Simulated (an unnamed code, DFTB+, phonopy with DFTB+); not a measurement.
# CaC2 (R-3m): a ladder of cost for phonons

What does a cheap method lose on the vibrations of CaC2 (R-3m)?

Program: the unnamed code. Level of theory: DFT PBEsol, scalar-relativistic, plane waves, PAW (first level). Results are calculated unless marked as measured.

**1. The structure**

The structure is trigonal, space group R-3m (No. 166). Conventional cell: a = 3.889 Å, b = 3.889 Å, c = 11.862 Å, α = 90.00°, β = 90.00°, γ = 120.00°. Ca has 6 C at 2.62 Å nearest. Nearest to C lie 1 C at 1.26 Å and 3 Ca at 2.62 Å. Farther neighbours are not listed.

**2. A first look**

A cheap run with smearing and empty bands tells whether the crystal has a gap, which sets the smearing width and the k meshes later on.

The input, input.yaml:

```yaml
crystal:
  lattice:
    - [1.94439798, 1.1225987, 3.95387478]
    - [-1.94439798, 1.1225987, 3.95387478]
    - [0.0, -2.2451974, 3.95387478]
  atoms:
    - { symbol: Ca, position: [0.0, 0.0, 0.0] }
    - { symbol: C, position: [0.552915, 0.552915, 0.552915] }
    - { symbol: C, position: [0.447085, 0.447085, 0.447085] }
kpoints:
  mp_grid: { grid: [6, 6, 6] }
hamiltonian:
  xc: pbesol
scf:
  occupations: { method: gaussian, width: 0.1 }
output:
  forces: true
  stress: true
  eigenvalues: true
```

Launch:

```sh
$ dft run input.yaml --threads 2 --pin off --max-ram 5120MiB --backend cpu --events-out ev --progress --plain --runs-dir out
```

Numbers of over 12 decimals in the logs are rounded to 6 here.

The log of the run:

```text
Engine: dft, x86_64-unknown-linux-gnu
Pseudopotentials: kind: paw
Pseudopotential: Ca, paw, valence charge 10, recommended cutoff 420 eV (normal), Ca.paw
Pseudopotential: C, paw, valence charge 4, recommended cutoff 420 eV (normal), C.paw
Functional definition: PBEsol
  exchange = pbesol_x
  correlation = pbesol_c
Crystal: 3 atoms, lattice volume = 51.783 Å³
Basis set: ecut = 420 eV, 1009 PW (Γ), exchange–correlation on 64×64×64 points (8 copies of the dense FFT grid, shifted against one another)
Bands: 13, of which v1, the nominal top of the filled ones, is band 9 counted from 1 (8 counted from 0)
Symmetry: 12 space group operations
Space group: R-3m (ITA 166), of the structure as read, at distance tolerance 3.7e-5 Å
k-points: 32 of 216
Non-local potential: Ca, projectors of the file, l = 0: 3, l = 1: 2, l = 2: 2
Non-local potential: C, projectors of the file, l = 0: 2, l = 1: 2, l = 2: 1
[...]
E_ewald      = -908.686945
  E_core_change = 0.160995  (= ΣΔE_core)
  E_smearing   = -0.000000  (= −TS)
  E_closure    = -0.000000  (closes the sum)
  Σ components = -2286.733071   (vs F -2286.733071, Δ=0.00e0)
--- Forces (eV/Å), atoms counted from 1 ---
  atom   1  Ca    -0.00000000     0.00000000    -0.00000000
  atom   2  C      0.00000000    -0.00000000     0.03440178
  atom   3  C     -0.00000000     0.00000000    -0.03440178
  max |Σ_I F_I| component: 3.70e-17 eV/Å
--- Stress (GPa, compression-positive) ---
       -2.644738       0.000000      -0.000000
        0.000000      -2.644738       0.000000
       -0.000000       0.000000      -2.565713
  P = ⅓ Tr σ = -2.6184 GPa (-26.184 kbar)
--- Band table (eV; the first three rows and the last of 32) ---
  k-point 0: bands = [... 5 lower, 1.2804, 1.3369, 3.3214, 3.3214, 7.2067, 7.2067, 8.3483, 9.6406]
  k-point 1: bands = [... 5 lower, 0.8339, 1.6480, 3.0200, 3.1150, 7.4736, 7.5702, 8.8531, 9.6400]
  k-point 2: bands = [... 5 lower, 0.3950, 1.5543, 2.7600, 2.8554, 8.1536, 8.4863, 9.5480, 10.0891]
  k-point 31: bands = [... 5 lower, -0.9991, 2.6408, 2.6408, 4.1266, 9.6765, 9.8280, 10.0433, 10.0433]
[key lines of the parts left out:]
SCF converged after 6 iterations
Free energy (F): -2286.733071 eV
Fermi energy:    5.422048 eV
```

Wall time 0.49 s (2 threads of Intel Xeon 6975P-C (Granite Rapids), shared host); peak memory 0.37 GiB.

Numbers from this step:

| Quantity | Value |
| --- | --- |
| pressure | -2.618 GPa |
| gap on the k-mesh | 2.595 eV |
| volume per atom | 17.26 Å³ |

A gap of 2.6 eV opens on this mesh, so the crystal is taken as an insulator; the start stands at -2.6 GPa.

**3. Relaxation**

Harmonic phonons need atoms free of forces, and the cell at zero pressure is wanted, so the reference level first brings cell and atoms to rest.

input.yaml: that of step 2 with these lines changed.

```diff
@@ -14,3 +14,3 @@
 scf:
-  occupations: { method: gaussian, width: 0.1 }
+  occupations: { method: gaussian, width: 0.02 }
 output:
@@ -19 +19,6 @@
   eigenvalues: true
+relax:
+  adjacent_minimum: "off"
+  f_tol: 0.005
+  max_steps: 80
+  cell: { stress_tol: 0.05 }
```

The log of the run:

```text
[...]
Crystal: 3 atoms, lattice volume = 51.783 Å³
Basis set: ecut = 420 eV, 1009 PW (Γ), exchange–correlation on 64×64×64 points (8 copies of the dense FFT grid, shifted against one another)
Bands: 13, of which v1, the nominal top of the filled ones, is band 9 counted from 1 (8 counted from 0)
Symmetry: 12 space group operations
[...]
k-points: 32 of 216
[...]
SCF iter   1: F=—  HF=-2286.740098 eV  |F-HF|=—  |Δ(HF+E_count)|=         —  Δρ=6.51e-3  dr2=2.56e-2  ethr=1.77e-3  ⟨swp⟩=6.8  Hψ=2850  notcnv=0
[...]
SCF iter   6: F=-2286.733071 eV  HF=-2286.733071 eV  |F-HF|=8.12e-9  |Δ(HF+E_count)|=   4.25e-8  Δρ=6.13e-6  dr2=1.93e-8  ethr=5.56e-10  ⟨swp⟩=6.0  Hψ=2108  notcnv=0
SCF 1 converged in 6 iterations: F = -2286.733071 eV  dr2 = 1.93e-8
[...]
relax step   1: F+E_penalty+E_count = -2286.73307124 eV  Δ(F+E_penalty+E_count) = +0.000e0 eV  max|allowed force component| = 3.441e-2 eV/Å  Δτ_max = 0.0000 Å  P = -2.618 GPa  Ω = 51.783 Å³  (6 SCF iters, dr2 threshold 1.00e-7 eV, accepted)
[...]
relax step   2: F+E_penalty+E_count = -2286.74973951 eV  Δ(F+E_penalty+E_count) = -1.667e-2 eV  max|allowed force component| = 2.003e-1 eV/Å  Δτ_max = 0.0143 Å  P = +1.708 GPa  Ω = 47.940 Å³  energy of the carried Pulay correction = +4.898e-3 eV  (6 SCF iters, dr2 threshold 3.00e-7 eV, accepted)
[...]
relax step   4: F+E_penalty+E_count = -2286.75667317 eV  Δ(F+E_penalty+E_count) = -1.650e-4 eV  max|allowed force component| = 3.707e-3 eV/Å  Δτ_max = 0.0000 Å  P = -0.011 GPa  Ω = 49.396 Å³  energy of the carried Pulay correction = +2.999e-3 eV  (6 SCF iters, dr2 threshold 5.88e-8 eV, accepted)
[...]
relax step   6: F+E_penalty+E_count = -2286.75440046 eV  Δ(F+E_penalty+E_count) = -1.027e-4 eV  max|allowed force component| = 5.459e-4 eV/Å  Δτ_max = 0.0003 Å  P = +0.002 GPa  Ω = 49.329 Å³  energy of the carried Pulay correction = +8.558e-5 eV  (6 SCF iters, dr2 threshold 2.27e-8 eV, accepted)
[...]
relax step   7: F+E_penalty+E_count = -2286.75429942 eV  Δ(F+E_penalty+E_count) = +1.010e-4 eV  max|allowed force component| = 5.776e-4 eV/Å  Δτ_max = 0.0000 Å  P = +0.000 GPa  Ω = 49.329 Å³  stress off target by 5.08e-3 GPa  SCF on the basis re-selected at this cell (its energy is not comparable with the rows above)  (8 SCF iters)
[...]
SCF converged after 8 iterations
Free energy (F): -2286.754299 eV
[...]
Internal energy: -2286.754299 eV  (E = F + TS)
E sigma→0 (E₀):  -2286.754299 eV
Fermi energy:    5.848110 eV
[...]
--- Forces (eV/Å), atoms counted from 1 ---
  atom   1  Ca    -0.00000000     0.00000000    -0.00000000
  atom   2  C      0.00000000     0.00000000     0.00057756
  atom   3  C     -0.00000000    -0.00000000    -0.00057756
  max |Σ_I F_I| component: 7.40e-17 eV/Å
--- Stress (GPa, compression-positive) ---
       -0.002193       0.000000       0.000000
        0.000000      -0.002193      -0.000000
        0.000000      -0.000000       0.005085
  P = ⅓ Tr σ = 0.0002 GPa (0.002 kbar)
--- Band table (eV; the first three rows and the last of 32) ---
  k-point 0: bands = [... 5 lower, 1.6571, 1.7275, 3.7308, 3.7308, 7.5696, 7.5696, 8.8417, 10.1805]
  k-point 1: bands = [... 5 lower, 1.2080, 2.0164, 3.3992, 3.5022, 7.8645, 7.9582, 9.3737, 10.1815]
  k-point 2: bands = [... 5 lower, 0.7340, 1.8755, 3.1149, 3.2388, 8.5919, 8.9256, 10.0818, 10.6826]
  k-point 31: bands = [... 5 lower, -0.7222, 2.9814, 2.9814, 4.5926, 10.2188, 10.4193, 10.6232, 10.6232]
--- Relaxed structure (5 steps of the walk, 5 accepted, 2 SCFs on fresh bases) ---
  F+E_penalty+E_count = -2286.75429942 eV   max|allowed force component| = 5.776e-4 eV/Å   (the final SCF, on the basis selected at the relaxed cell)
  cell:  # Å, volume = 49.3290 Å³
    - [1.912117, 1.103961, 3.894776]
    - [-1.912117, 1.103961, 3.894776]
    - [0, -2.207923, 3.894776]
  atoms:
    - { symbol: Ca, position: [0, 0, 0] }
    - { symbol: C, position: [0.553613, 0.553613, 0.553613] }
    - { symbol: C, position: [0.446387, 0.446387, 0.446387] }
```

Run time: 3.2 s. Hardware: 2 threads; peak memory 0.36 GiB; 5.8 s of CPU time.

Relaxation path:

```csv
step,energy less that of the first step (eV),largest force component (eV/Å),pressure (GPa),volume (Å³)
1,0.0000,0.0344,-2.62,51.78
2,-0.0167,0.2003,1.71,47.94
3,-0.0234,0.0131,-0.14,49.49
4,-0.0236,0.0037,-0.01,49.40
5*,-0.0212,0.0008,-0.08,49.40
6,-0.0213,0.0005,0.00,49.33
7*,-0.0212,0.0006,0.00,49.33
```

Relaxation steps marked * repeat the geometry before them on a plane-wave basis chosen anew for their cell, so energy and pressure can jump there.

The run keeps the 12 symmetry operations that it works with, so distortions that break them were not tested.

```csv
"conventional cell, symmetrised",before,after,change
a (Å),3.889,3.824,-1.7 %
b (Å),3.889,3.824,-1.7 %
c (Å),11.862,11.684,-1.5 %
volume (Å³/atom),17.26,16.44,-4.7 %
```

Final coordinates:

```
Ca C
1.0
     1.91212    1.10396    3.89478
    -1.91212    1.10396    3.89478
     0.00000   -2.20792    3.89478
Ca C
1 2
Direct
  0.00000 0.00000 0.00000
  0.55361 0.55361 0.55361
  0.44639 0.44639 0.44639
```

Worked out from the results:

```
pressure          : 2.33e-4 GPa
gap on the k-mesh : 2.511 eV
volume per atom   : 16.44 Å³
```

**4. Tight relaxation**

Linear response wants forces and stress near zero, so the relaxation is tightened. Mesh or smearing change with it, which can move the cell a little.

The input, input.yaml:

```yaml
crystal:
  lattice:
    - [1.9121173386, 1.1039614602, 3.8947761208]
    - [-1.9121173386, 1.1039614602, 3.8947761208]
    - [0.0, -2.2079229204, 3.8947761208]
  atoms:
    - { symbol: Ca, position: [0.0, 0.0, 0.0] }
    - { symbol: C, position: [0.553612791, 0.553612791, 0.553612791] }
    - { symbol: C, position: [0.446387209, 0.446387209, 0.446387209] }
kpoints:
  mp_grid: { grid: [6, 6, 6] }
hamiltonian:
  xc: pbesol
scf:
  occupations: { method: fixed }
output:
  forces: true
  stress: true
  eigenvalues: true
relax:
  adjacent_minimum: "off"
  f_tol: 0.001
  max_steps: 60
  cell: { stress_tol: 0.01 }
```

The log of the run:

```text
[...]
Crystal: 3 atoms, lattice volume = 49.329 Å³
Basis set: ecut = 420 eV, 985 PW (Γ), exchange–correlation on 60×60×60 points (8 copies of the dense FFT grid, shifted against one another)
Bands: 13, of which v1, the nominal top of the filled ones, is band 9 counted from 1 (8 counted from 0)
Symmetry: 12 space group operations
[...]
k-points: 32 of 216
[...]
SCF iter   1: F=—  HF=-2286.761056 eV  |F-HF|=—  |Δ(HF+E_count)|=         —  Δρ=6.49e-3  dr2=2.38e-2  ethr=1.77e-3  ⟨swp⟩=4.2  Hψ=2223  notcnv=0  defer=32
[...]
SCF iter   6: F=-2286.754299 eV  HF=-2286.754299 eV  |F-HF|=5.57e-9  |Δ(HF+E_count)|=   7.51e-9  Δρ=5.94e-6  dr2=6.08e-9  ethr=5.56e-10  ⟨swp⟩=7.3  Hψ=2548  notcnv=0
SCF 1 converged in 6 iterations: F = -2286.754299 eV  dr2 = 6.08e-9
[...]
relax step   1: F+E_penalty+E_count = -2286.75429942 eV  Δ(F+E_penalty+E_count) = +0.000e0 eV  max|allowed force component| = 4.495e-4 eV/Å  Δτ_max = 0.0000 Å  P = +0.000 GPa  Ω = 49.329 Å³  (6 SCF iters, dr2 threshold 1.00e-7 eV, accepted)
[...]
SCF 2 converged in 6 iterations: F = -2286.754299 eV  dr2 = 4.07e-14
relax step   2: F+E_penalty+E_count = -2286.75429942 eV  Δ(F+E_penalty+E_count) = -8.977e-10 eV  max|allowed force component| = 5.781e-4 eV/Å  Δτ_max = 0.0000 Å  P = +0.000 GPa  Ω = 49.329 Å³  stress off target by 5.09e-3 GPa  SCF on the basis re-selected at this cell (its energy is not comparable with the rows above)  (6 SCF iters)
basis re-selected at this cell: Δ(F+E_penalty+E_count) = -8.977e-10 eV, ΔP = +0.000 GPa vs the last step (what re-selecting the basis moved, of the pressure what is left beyond the Pulay correction that the steps carried, after the strain that the cell walked since its last selection, with what the two solves' SCF thresholds leave and, on support functions, any second-order correction that the steps lacked; it is no  [...]
SCF converged after 6 iterations
Free energy (F): -2286.754299 eV
[...]
Internal energy: -2286.754299 eV  (E = F + TS)
E sigma→0 (E₀):  -2286.754299 eV
Fermi energy:    4.592553 eV
[...]
--- Forces (eV/Å), atoms counted from 1 ---
  atom   1  Ca    -0.00000000     0.00000000     0.00000000
  atom   2  C      0.00000000     0.00000000     0.00057812
  atom   3  C      0.00000000    -0.00000000    -0.00057812
  max |Σ_I F_I| component: 7.40e-17 eV/Å
--- Stress (GPa, compression-positive) ---
       -0.002193       0.000000       0.000000
       -0.000000      -0.002193      -0.000000
        0.000000      -0.000000       0.005087
  P = ⅓ Tr σ = 0.0002 GPa (0.002 kbar)
--- Band table (eV; the first three rows and the last of 32) ---
  k-point 0: bands = [... 5 lower, 1.6571, 1.7275, 3.7308, 3.7308, 7.5696, 7.5696, 8.8417, 10.1805]
  k-point 1: bands = [... 5 lower, 1.2080, 2.0164, 3.3992, 3.5022, 7.8645, 7.9582, 9.3737, 10.1815]
  k-point 2: bands = [... 5 lower, 0.7340, 1.8755, 3.1149, 3.2388, 8.5919, 8.9256, 10.0818, 10.6826]
  k-point 31: bands = [... 5 lower, -0.7222, 2.9814, 2.9814, 4.5926, 10.2188, 10.4193, 10.6232, 10.6232]
--- Relaxed structure (1 steps of the walk, 1 accepted, 1 SCFs on fresh bases) ---
[...]
cell:  # Å, volume = 49.3290 Å³
    - [1.912117, 1.103961, 3.8947761208]
    - [-1.912117, 1.103961, 3.8947761208]
    - [0.0, -2.207923, 3.8947761208]
  atoms:
    - { symbol: Ca, position: [0.0, 0.0, 0.0] }
    - { symbol: C, position: [0.553613, 0.553613, 0.553613] }
    - { symbol: C, position: [0.446387, 0.446387, 0.446387] }
```

Run time: 0.96 s. Hardware: 2 threads; peak memory 0.37 GiB; 1.7 s of CPU time.

Little changed from the start: no atom moved by 0.005 Å and no cell edge by 0.1 %.

The pressure is down to 2.3e-4 GPa, small enough for phonons.

(Part 1 of 4 ends here.)

[Host names and launcher messages were left out of these logs when they were recorded.]

[Logs are printed without paths, hosts, clocks, repeated set-up lines and the standing remarks that a program may print on its own settings, such as how far it seeks lower states.]

[Hosts, paths, dates, database ids (printed as entryN), source tags and the programs' standing remarks are cut or masked in the printed files.]
